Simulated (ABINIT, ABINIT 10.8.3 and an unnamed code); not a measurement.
# Do two plane-wave codes agree on AlGaN2 (P-4m2)?

At matched settings, how closely do two programs agree for AlGaN2 (P-4m2)?

Calculated with ABINIT 10.8.3 and the unnamed code; LDA and many-body steps on it, plane waves.

### Step 1. The starting structure

It takes space group P-4m2 (No. 115, tetragonal). Conventional cell: a = 3.141 Å, b = 3.141 Å, c = 4.424 Å, α = 90.00°, β = 90.00°, γ = 90.00°. Nearest to Al lie 4 N at 1.89 Å. Ga has 4 N at 1.95 Å nearest. N has 2 Al at 1.89 Å and 2 Ga at 1.95 Å nearest. Farther neighbours and most contacts between anions are not listed.

The cell and positions are those that the Materials Project relaxed with its own functionals (PBE, PBE+U or r2SCAN), kept fixed.

### Step 2. Empty states on the mesh, 4×4×2 mesh, 95 bands

This step: ABINIT 10.8.3; DFT, LDA, plane waves, norm-conserving pseudopotentials.

The sums over transitions need many empty states on a uniform mesh; this step solves for them.

File run.abi:

```
acell 3*1.0 Angstrom
rprim 
  3.140877048700 0.000000000000 0.000000000000
  0.000000000000 3.140877048700 0.000000000000
  0.000000000000 0.000000000000 4.423837940000
ntypat 3
znucl 13 31 7
natom 4
typat 1 2 3 3
xred 
  0.500000000000 0.500000000000 0.500000000000
  0.000000000000 0.000000000000 0.000000000000
  0.500000000000 0.000000000000 0.738264810000
  0.000000000000 0.500000000000 0.261735190000
pp_dirpath "pseudos"
pseudos "Al.upf, Ga.upf, N.upf"
ecut 45
ngkpt 4 4 2
nshiftk 1
shiftk 0 0 0
kptopt 1
chksymbreak 0
iscf -2
irdden 1
istwfk *1
nband 95
nbdbuf 8
tolwfr 1e-09
nstep 60
prtvol 0
indata_prefix "in"
outdata_prefix "out"
tmpdata_prefix "tmp"
```

Started as:

```sh
$ OMP_NUM_THREADS=1 mpirun -n 4 abinit run.abi > log
```

Numbers of over 12 decimals in the logs are rounded to 6 here.

The log of the run:

```text
.Version 10.8.3 of ABINIT. v10.8.2 released Aug 2026.

 Symmetries : space group P-4 m 2 (#115); Bravais tP (primitive tetrag.)
[... echo of the input left out ...]
== DATASET  1 ==================================================================
-   mpi_nproc: 4, omp_nthreads: 1 (-1 if OMP is not activated)

--- !DatasetInfo
iteration_state: {dtset: 1, }
dimensions: {natom: 4, nkpt: 12, mband: 95, nsppol: 1, nspinor: 1, nspden: 1, mpw: 4296, }
cutoff_energies: {ecut:  45.0, pawecutdg:  -1.0, }
[...]
2.51452    2.51452    2.51618    2.58936    2.61148    2.61148    2.62952    2.63464
   2.63464    2.68761    2.69361    2.75421    2.75688    2.79065    2.81251    2.81251
   2.83976    2.84398    2.85133    2.85134    2.85388    2.87513    2.88390
 prteigrs : prtvol=0 or 1, do not print more k-points.

== END DATASET(S) ==============================================================
================================================================================

 -outvars: echo values of variables after computation  --------
            nband          95
             nkpt          12
          spgroup         115
 [... the other variables as echoed above ...]

 Calculation completed.
```

Wall time 37 s (4 MPI ranks of Arm Neoverse V1, shared host); peak memory 0.34 GiB.

Numbers from this step:

```yaml
gap: 2.872 eV
k_of_the_valence_top: 0, 0, 0
k_of_the_conduction_bottom: 0, 0, 0
least_direct_gap: 2.872 eV
k_points_computed: 12
lowest_point_of_the_top_converged_band_above_the_valence_top: 66.3914 eV
```

On this mesh the gap is 2.872 eV.

The density comes from a self-consistent run that is not shown.

### Step 3. Screening, 4×4×2 mesh, 45 bands, screening to 114.3 eV

The RPA dielectric matrix is built and inverted for each q.

This step: RPA screening on LDA, plane waves, norm-conserving pseudopotentials.

Edit run.abi of step 2 so:

```diff
@@ -22,10 +22,11 @@
 chksymbreak 0
-iscf -2
-irdden 1
 istwfk *1
-nband 95
-nbdbuf 8
-tolwfr 1e-09
-nstep 60
-prtvol 0
+occopt 1
+irdwfk 1
+optdriver 3
+nband 45
+ecuteps 4.2
+inclvkb 2
+awtr 1
+symchi 1
 indata_prefix "in"
```

The log of the run:

```text
.Version 10.8.3 of ABINIT. v10.8.2 released Aug 2026.

 Symmetries : space group P-4 m 2 (#115); Bravais tP (primitive tetrag.)
[... echo of the input left out ...]
== DATASET  1 ==================================================================
-   mpi_nproc: 4, omp_nthreads: 1 (-1 if OMP is not activated)

--- !DatasetInfo
iteration_state: {dtset: 1, }
dimensions: {natom: 4, nkpt: 12, mband: 45, nsppol: 1, nspinor: 1, nspden: 1, mpw: 4296, }
cutoff_energies: {ecut:  45.0, pawecutdg:  -1.0, }
electrons: {nelect:   3.40000000E+01, charge:   0.00000000E+00, occopt:   1.00000000E+00, tsmear:   1.00000000E-02, }

 SCREENING: Calculation of the susceptibility and dielectric matrices

 Based on a program developped by R.W. Godby, V. Olevano, G. Onida, and L. Reining.
 Incorporated in ABINIT by V. Olevano, G.-M. Rignanese, and M. Torrent.
.Using double precision arithmetic ; gwpc =  8

[... cell and pseudopotentials left out ...]
--------------------------------------------------------------------------------

 ==== K-mesh for the wavefunctions ====
 Number of points in the irreducible wedge :    12
[... list of points left out ...]
 Together with  8 symmetry operations and time-reversal symmetry
 yields    32 points in the full Brillouin Zone.

 ==== Q-mesh for the screening function ====
 Number of points in the irreducible wedge :    12
[... list of points left out ...]
 Together with  8 symmetry operations and time-reversal symmetry
 yields    32 points in the full Brillouin Zone.

 setmesh: FFT mesh size selected  =    24x   24x   36
          total number of points  =        20736

 vcoul_init : cutoff-mode = AUXILIARY_FUNCTION
 q-points for optical limit:   1
     1)      0.000010    0.000020    0.000030

- screening: taking advantage of time-reversal symmetry
- Maximum band index for partially occupied states nbvw = 17
- Remaining bands to be divided among processors   nbcw = 28
- Number of bands treated by each node ~7

 Number of electrons calculated from density =   34.0000; Expected =   34.0000
 average of density, n =  0.115447
 r_s =    1.2740
 omega_plasma =   32.7753 [eV]

 calculating chi0 at frequencies [eV] :
  1    0.000000E+00    0.000000E+00
  2    0.000000E+00    3.277527E+01

--------------------------------------------------------------------------------
  q-point number  1        q = ( 0.000000, 0.000000, 0.000000) [r.l.u.]
--------------------------------------------------------------------------------
[... chi0 elements left out ...]
 For q-point:  0.000010 0.000020 0.000030
  dielectric constant =   5.4358
  dielectric constant without local fields =   5.8815

  Average fulfillment of the sum rule on Im[epsilon] for q-point    1 :     26.23  [%]
[... wings left out ...]
  q-point number  2        q = ( 0.250000, 0.000000, 0.000000) [r.l.u.]
--------------------------------------------------------------------------------
[... chi0 elements left out ...]
  Average fulfillment of the sum rule on Im[epsilon] for q-point    2 :     36.89  [%]

 [... 10 further q-points ...]
```

It took 16 s on 4 MPI ranks; peak memory 0.73 GiB; 65 s of CPU time.

Numbers from this step:

```
ε∞ with local fields, on this mesh, along the program's q direction : 5.436
the same without local fields                                       : 5.881
plasma frequency                                                    : 32.78 eV
plane waves in the screening matrix                                 : 123
```

Local fields lower ε∞ by 8 %. On a Γ-centred mesh this coarse the value itself is usually too large, while a short band sum pulls it down.

### Step 4. ABINIT, norm-conserving, Godby-Needs plasmon pole

The self-energy is evaluated for the states that the input lists, and the levels follow from it, in one-shot runs by the linearised quasiparticle equation.

This step: G0W0 on LDA, plane waves, norm-conserving pseudopotentials.

Edit run.abi of step 3 so:

```diff
@@ -25,8 +25,15 @@
 irdwfk 1
-optdriver 3
+optdriver 4
 nband 45
+gwcalctyp 0
+ecutsigx 45
+symsigma 1
+nkptgw 1
+kptgw 
+  0.0000000000 0.0000000000 0.0000000000
+bdgw 
+  16 19
 ecuteps 4.2
-inclvkb 2
-awtr 1
-symchi 1
+irdscr 1
+ppmodel 1
 indata_prefix "in"
```

The log of the run:

```text
.Version 10.8.3 of ABINIT. v10.8.2 released Aug 2026.

 Symmetries : space group P-4 m 2 (#115); Bravais tP (primitive tetrag.)
[... echo of the input left out ...]
== DATASET  1 ==================================================================
-   mpi_nproc: 4, omp_nthreads: 1 (-1 if OMP is not activated)

--- !DatasetInfo
iteration_state: {dtset: 1, }
dimensions: {natom: 4, nkpt: 12, mband: 45, nsppol: 1, nspinor: 1, nspden: 1, mpw: 4296, }
cutoff_energies: {ecut:  45.0, pawecutdg:  -1.0, }
electrons: {nelect:   3.40000000E+01, charge:   0.00000000E+00, occopt:   1.00000000E+00, tsmear:   1.00000000E-02, }

 SIGMA: Calculation of the GW corrections

 Based on a program developped by R.W. Godby, V. Olevano, G. Onida, and L. Reining.
 Incorporated in ABINIT by V. Olevano, G.-M. Rignanese, and M. Torrent.
.Using double precision arithmetic ; gwpc =  8

[... cell and pseudopotentials left out ...]
--------------------------------------------------------------------------------

 ==== K-mesh for the wavefunctions ====
 Number of points in the irreducible wedge :    12
[... list of points left out ...]
 Together with  8 symmetry operations and time-reversal symmetry
 yields    32 points in the full Brillouin Zone.

 ==== Q-mesh for screening function ====
 Number of points in the irreducible wedge :    12
[... list of points left out ...]
 Together with  8 symmetry operations and time-reversal symmetry
 yields    32 points in the full Brillouin Zone.

 vcoul_init : cutoff-mode = AUXILIARY_FUNCTION
 q-points for optical limit:   1
     1)      0.000010    0.000020    0.000030
 setmesh: FFT mesh size selected  =    36x   36x   54
          total number of points  =        69984

 Number of electrons calculated from density =   34.0000; Expected =   34.0000
 average of density, n =  0.115447
 r_s =    1.2740
 omega_plasma =   32.7753 [eV]

 === KS Band Gaps ===
  >>>> For spin  1
   Minimum direct gap =   2.8720 [eV], located at k-point      :   0.0000  0.0000  0.0000
   Fundamental gap    =   2.8720 [eV], Top of valence bands at :   0.0000  0.0000  0.0000
                                       Bottom of conduction at :   0.0000  0.0000  0.0000
 SIGMA fundamental parameters:
 PLASMON POLE MODEL  1
 number of plane-waves for SigmaX                 4201
 number of plane-waves for SigmaC and W            123
 number of plane-waves for wavefunctions          4201
 number of bands                                    45
 number of independent spin polarizations            1
 number of spinorial components                      1
 number of k-points in IBZ                          12
 number of q-points in IBZ                          12
 number of symmetry operations                       8
 number of k-points in BZ                           32
 number of q-points in BZ                           32
 number of frequencies for dSigma/dE                 9
 frequency step for dSigma/dE [eV]                0.25
 number of omega for Sigma on real axis              0
 max omega for Sigma on real axis  [eV]           0.00
 zcut for avoiding poles [eV]                     0.10

 EPSILON^-1 parameters (SCR file):
 dimension of the eps^-1 matrix on file            123
 dimension of the eps^-1 matrix used               123
 number of plane-waves for wavefunctions          4201
 number of bands                                    45
 number of q-points in IBZ                          12
 number of frequencies                               2
 number of real frequencies                          1
 number of imag frequencies                          1

 matrix elements of self-energy operator (all in [eV])

 Perturbative Calculation

--- !SelfEnergy_ee
iteration_state: {dtset: 1, }
kpoint     : [   0.000,    0.000,    0.000, ]
spin       : 1
KS_gap     :    2.872
QP_gap     :    4.179
Delta_QP_KS:    1.307
data: !SigmaeeData |
     Band     E0 <VxcDFT>   SigX SigC(E0)      Z dSigC/dE  Sig(E)    E-E0       E
       16   6.057 -17.927 -21.690   3.723   0.794  -0.259 -17.959  -0.032   6.024
       17   6.057 -17.927 -21.690   3.723   0.794  -0.259 -17.959  -0.032   6.024
       18   8.929 -13.963  -9.273  -3.134   0.819  -0.222 -12.689   1.274  10.203
       19   9.588 -11.842  -7.310  -3.275   0.835  -0.198 -10.792   1.050  10.637

== END DATASET(S) ==============================================================
================================================================================

 -outvars: echo values of variables after computation  --------
           etotal      0.0000000000E+00
            nband          45
             nkpt          12
          spgroup         115
 [... the other variables as echoed above ...]

 Calculation completed.
```

Run time: 4.1 s. Hardware: 4 MPI ranks; peak memory 0.37 GiB.

This step gave:

```yaml
g0w0_gap_on_the_points_computed: 4.179 eV
starting_gap_on_the_mesh: 2.872 eV
k_of_the_valence_top: 0, 0, 0
k_of_the_conduction_bottom: 0, 0, 0
z_at_the_valence_top: 0.794
z_at_the_conduction_bottom: 0.819
least_direct_g0w0_gap_on_the_computed_points: 4.179 eV
```

The gap on the mesh goes from 2.87 eV to 4.18 eV, a correction of +1.31 eV.

### Step 5. Screening, 4×4×2 mesh, 45 bands, screening to 114.3 eV

This step: RPA screening on LDA, plane waves, norm-conserving pseudopotentials.

Edit run.abi of step 4 so:

```diff
@@ -25,15 +25,14 @@
 irdwfk 1
-optdriver 4
+optdriver 3
 nband 45
-gwcalctyp 0
-ecutsigx 45
-symsigma 1
-nkptgw 1
-kptgw 
-  0.0000000000 0.0000000000 0.0000000000
-bdgw 
-  16 19
 ecuteps 4.2
-irdscr 1
-ppmodel 1
+inclvkb 2
+awtr 1
+symchi 1
+gwcalctyp 2
+nfreqre 16
+freqremax 40 eV
+nfreqim 8
+spmeth 1
+nomegasf 120
 indata_prefix "in"
```

The log of the run:

```text
.Version 10.8.3 of ABINIT. v10.8.2 released Aug 2026.

 Symmetries : space group P-4 m 2 (#115); Bravais tP (primitive tetrag.)
[... echo of the input left out ...]
== DATASET  1 ==================================================================
-   mpi_nproc: 4, omp_nthreads: 1 (-1 if OMP is not activated)

--- !DatasetInfo
iteration_state: {dtset: 1, }
dimensions: {natom: 4, nkpt: 12, mband: 45, nsppol: 1, nspinor: 1, nspden: 1, mpw: 4296, }
cutoff_energies: {ecut:  45.0, pawecutdg:  -1.0, }
electrons: {nelect:   3.40000000E+01, charge:   0.00000000E+00, occopt:   1.00000000E+00, tsmear:   1.00000000E-02, }

 SCREENING: Calculation of the susceptibility and dielectric matrices

 Based on a program developped by R.W. Godby, V. Olevano, G. Onida, and L. Reining.
 Incorporated in ABINIT by V. Olevano, G.-M. Rignanese, and M. Torrent.
.Using double precision arithmetic ; gwpc =  8

[... cell and pseudopotentials left out ...]
--------------------------------------------------------------------------------

 ==== K-mesh for the wavefunctions ====
 Number of points in the irreducible wedge :    12
[... list of points left out ...]
 Together with  8 symmetry operations and time-reversal symmetry
 yields    32 points in the full Brillouin Zone.

 ==== Q-mesh for the screening function ====
 Number of points in the irreducible wedge :    12
[... list of points left out ...]
 Together with  8 symmetry operations and time-reversal symmetry
 yields    32 points in the full Brillouin Zone.

 setmesh: FFT mesh size selected  =    24x   24x   36
          total number of points  =        20736

 vcoul_init : cutoff-mode = AUXILIARY_FUNCTION
 q-points for optical limit:   1
     1)      0.000010    0.000020    0.000030

- screening: taking advantage of time-reversal symmetry
- Maximum band index for partially occupied states nbvw = 17
- Remaining bands to be divided among processors   nbcw = 28
- Number of bands treated by each node ~7

 Number of electrons calculated from density =   34.0000; Expected =   34.0000
 average of density, n =  0.115447
 r_s =    1.2740
 omega_plasma =   32.7753 [eV]

 calculating chi0 at frequencies [eV] :
  1    0.000000E+00    0.000000E+00
  2    2.666667E+00    0.000000E+00
  3    5.333333E+00    0.000000E+00
[...]
23    0.000000E+00    8.347290E+01
 24    0.000000E+00    1.175307E+02

--------------------------------------------------------------------------------
  q-point number  1        q = ( 0.000000, 0.000000, 0.000000) [r.l.u.]
--------------------------------------------------------------------------------
[... chi0 elements left out ...]
  [... further frequencies ...]

 No. of calculated frequencies >  15, stop printing
 For q-point:  0.000010 0.000020 0.000030
  dielectric constant =   5.5308
  dielectric constant without local fields =   5.9882

  Average fulfillment of the sum rule on Im[epsilon] for q-point    1 :     26.23  [%]
[... wings left out ...]
  q-point number  2        q = ( 0.250000, 0.000000, 0.000000) [r.l.u.]
--------------------------------------------------------------------------------
[... chi0 elements left out ...]
  [... further frequencies ...]

 No. of calculated frequencies >  15, stop printing
  Average fulfillment of the sum rule on Im[epsilon] for q-point    2 :     36.89  [%]

 [... 10 further q-points ...]
```

The job ended after 19 s (4 MPI ranks; peak memory 0.91 GiB; 76 s of CPU time).

This step gave:

```
ε∞ with local fields, on this mesh, along the program's q direction : 5.531
the same without local fields                                       : 5.988
plasma frequency                                                    : 32.78 eV
plane waves in the screening matrix                                 : 123
```

(Part 1 of 2 ends here.)

[Paths, hosts, dates, memory and timing lines, banners, echoed tables and standing remarks are left out of the program output.]

[Logs are printed without paths, hosts, clocks, repeated set-up lines and the standing remarks that a program may print on its own settings, such as how far it seeks lower states.]

[Runs of the session that timed out or met a known fault of the program may be left out.]

[Hosts, paths, dates, database ids (printed as entryN), source tags and the programs' standing remarks are cut or masked in the printed files.]

[G0W0 gaps are taken among the corrected bands and points alone; a level outside them can change the order at an edge.]

[Where the unnamed code stands beside ABINIT at settings called matched, ABINIT's density can come from a denser mesh and the files from another edition; pairs whose starting gaps differed by over 0.03 eV were left out, so agreement reads better than it is.]
